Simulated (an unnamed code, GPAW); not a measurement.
# Sn2SeS (model structure): what the settings do to the optical spectrum, part 2 of 2

How far do the settings move the optical read-outs of Sn2SeS (model structure)? The cell was made here by substitution or stacking, whether or not such a phase is known. The cell is first relaxed with the unnamed code.

GPAW 26.7.0; DFT, PBE, plane-wave PAW (GPAW data sets), scalar-relativistic, RPA, optical limit.

So far. Step 3 (Ground state): There is a gap, 1.27 eV on this mesh (points off the mesh can give less), so no carriers' term is needed. Step 6 (Fewer bands): The static polarisability goes from 6.47 to 6.41 Å.

**7. Scissors of 0.5 eV**

A scissors shift moves all empty bands up rigidly, as a cheap stand-in for the quasiparticle correction.

Contents of df.py:

```python
from gpaw.response.df import DielectricFunction

df = DielectricFunction('full.gpw', frequencies={'type': 'nonlinear', 'domega0': 0.03, 'omega2': 8},
                        ecut=50,
                        eta=0.05,
                        nbands=74,
                        truncation='2D',
                        eshift=0.5,
                        txt='df.txt')
for direction in ['x']:
    df.get_polarizability(xc='RPA', direction=direction, filename=f'df_{direction}.csv')
```

On the command line:

```console
$ OMP_NUM_THREADS=1 python df.py
```

Numbers of over 12 decimals in the logs are rounded to 6 here.

Log:

```text
Using integrator: PointIntegrator
NonLinearFrequencyDescriptor(from 0.000 to 39.674 eV, 434 points)
Nonperiodic BCs:  [False False  True]
Using integrator: PointIntegrator
NonLinearFrequencyDescriptor(from 0.000 to 39.674 eV, 434 points)
Nonperiodic BCs:  [False False  True]

Calculating chi0 body with:
    Ground state adapter containing:
    Number of spins: 1
    Number of kpoints: 210
    Number of irreducible kpoints: 64
    Number of completely occupied states: 20
    Number of partially occupied states: 20

    Linear response parametrization:
    q_c: [0.0, 0.0, 0.0]
[...]
Calculating chi0 optical extensions with:
    Ground state adapter containing:
    Number of spins: 1
    Number of kpoints: 210
    Number of irreducible kpoints: 64
    Number of completely occupied states: 20
    Number of partially occupied states: 20

    Linear response parametrization:
    Number of frequency points: 434
    Planewave cutoff: 50.0
    Number of bands: 74
    Number of planewaves: 301
    Broadening (eta): 0.05
Integrating chi0 head and wings.

Symmetries of q_c:
    Direct symmetries (Uq -> q): 2
    Indirect symmetries (TUq -> q): 2
In total 4 allowed symmetries.

64 groups of equivalent kpoints. 69.523810% reduction.

Integral kind: spectral function wings
```

This step gave:

```
static polarisability along x : 5.510 Å
```

The absorbance of the free sheet has structure finer than the step of the table below, so its rows give means over 0.5 eV, whole bins alone (the curve runs from 0 to 16.0 eV). Peaks (eV: height): base run 2.24: 18.8, 3.02: 16.7, 3.30: 14.7, 4.29: 12.2, 5.03: 8.83, 8.96: 6.35; scissors of 0.5 eV 2.74: 21.8, 3.51: 18.9, 3.81: 16.6, 4.79: 13.5, 9.42: 6.75.

The runs together. Table of absorbance of the free sheet by photon energy; means over each step:

| photon energy (eV) | base run (%) | scissors of 0.5 eV (%) |
| --- | --- | --- |
| 0.5 | 0.0225 | 0.0108 |
| 1.0 | 0.239 | 0.0543 |
| 1.5 | 2.99 | 0.362 |
| 2.0 | 7.95 | 3.95 |
| 2.5 | 15.4 | 9.63 |
| 3.0 | 13.8 | 18.0 |
| 3.5 | 13.0 | 15.8 |
| 4.0 | 10.1 | 14.7 |
| 4.5 | 9.52 | 11.3 |
| 5.0 | 7.36 | 10.5 |
| 5.5 | 6.79 | 8.09 |
| 6.0 | 6.14 | 7.41 |
| 6.5 | 6.45 | 6.67 |
| 7.0 | 6.45 | 6.95 |
| 7.5 | 4.80 | 6.93 |
| 8.0 | 5.40 | 5.15 |
| 8.5 | 4.77 | 5.76 |
| 9.0 | 5.58 | 5.08 |
| 9.5 | 5.42 | 5.91 |
| 10.0 | 4.86 | 5.73 |
| 10.5 | 4.90 | 5.15 |
| 11.0 | 5.07 | 5.18 |
| 11.5 | 4.80 | 5.36 |
| 12.0 | 4.08 | 5.08 |
| 12.5 | 3.74 | 4.32 |
| 13.0 | 3.05 | 3.94 |
| 13.5 | 2.55 | 3.21 |
| 14.0 | 2.23 | 2.68 |
| 14.5 | 2.18 | 2.34 |
| 15.0 | 1.93 | 2.29 |
| 15.5 | 1.85 | 2.02 |

The static polarisability goes from 6.47 to 5.51 Å.

**8. Local-field cutoff, 130 eV**

The size of the dielectric matrix is changed.

Contents of df.py:

```python
from gpaw.response.df import DielectricFunction

df = DielectricFunction('full.gpw', frequencies={'type': 'nonlinear', 'domega0': 0.03, 'omega2': 8},
                        ecut=130,
                        eta=0.05,
                        nbands=74,
                        truncation='2D',
                        txt='df.txt')
for direction in ['z']:
    df.get_polarizability(xc='RPA', direction=direction, filename=f'df_{direction}.csv')
```

On the command line:

```console
$ OMP_NUM_THREADS=1 python df.py
```

Log:

```text
Using integrator: PointIntegrator
NonLinearFrequencyDescriptor(from 0.000 to 39.674 eV, 434 points)
Nonperiodic BCs:  [False False  True]
Using integrator: PointIntegrator
NonLinearFrequencyDescriptor(from 0.000 to 39.674 eV, 434 points)
Nonperiodic BCs:  [False False  True]

Calculating chi0 body with:
    Ground state adapter containing:
    Number of spins: 1
    Number of kpoints: 210
    Number of irreducible kpoints: 64
    Number of completely occupied states: 20
    Number of partially occupied states: 20

    Linear response parametrization:
    q_c: [0.0, 0.0, 0.0]
    Number of frequency points: 434
    Planewave cutoff: 130.0
    Number of bands: 74
    Number of planewaves: 1181
    Broadening (eta): 0.05

Integrating chi0 body.

Symmetries of q_c:
    Direct symmetries (Uq -> q): 2
    Indirect symmetries (TUq -> q): 2
In total 4 allowed symmetries.

64 groups of equivalent kpoints. 69.523810% reduction.

Integral kind: spectral function
```

The run ended with an error.

**9. Result**

Missteps, static runs and runs along another axis are left out of this table.

The runs compared:

```csv
no.,run,static polarisability along x (Å)
1,"dielectric function, RPA",6.470
2,fewer bands,6.405
3,scissors of 0.5 eV,5.510
```

**10. Outcome**

```yaml
static_polarisability_along_x: 6.47 Å
```

The static polarisability moves most in “scissors of 0.5 eV” (-15 %). It changes by under 1 % in “fewer bands”. On the mesh the gap is 1.20 eV and the least direct gap 1.33 eV, so on this mesh the band edges lie at different points. Across the runs of step 9 the static polarisability along x runs from 5.51 Å (scissors of 0.5 eV) to 6.47 Å (dielectric function, RPA). Excitons and phonon-assisted transitions are missing; PBE gaps are as a rule too small, which pulls the onset down and the polarisability up. Spin-orbit coupling is left out although heavy atoms are present. The curves end at 16 eV, about where the summed bands run out. GPAW gives the polarisability directly, with the Coulomb interaction cut off across the sheet. In the base run the sum runs over mesh points 0.10 Å⁻¹ apart with no interpolation, so peaks are partly noise of the mesh and static values carry its error. Besides steps told in other documents, this task had 2 steps that the program refused or didn't finish; those not told in a step above aren't shown.

[Machine, clock and banner lines and Python warnings are left out of the logs.]

[Logs are printed without paths, hosts, clocks, repeated set-up lines and the standing remarks that a program may print on its own settings, such as how far it seeks lower states.]

[Hosts, paths, dates, database ids (printed as entryN), source tags and the programs' standing remarks are cut or masked in the printed files.]
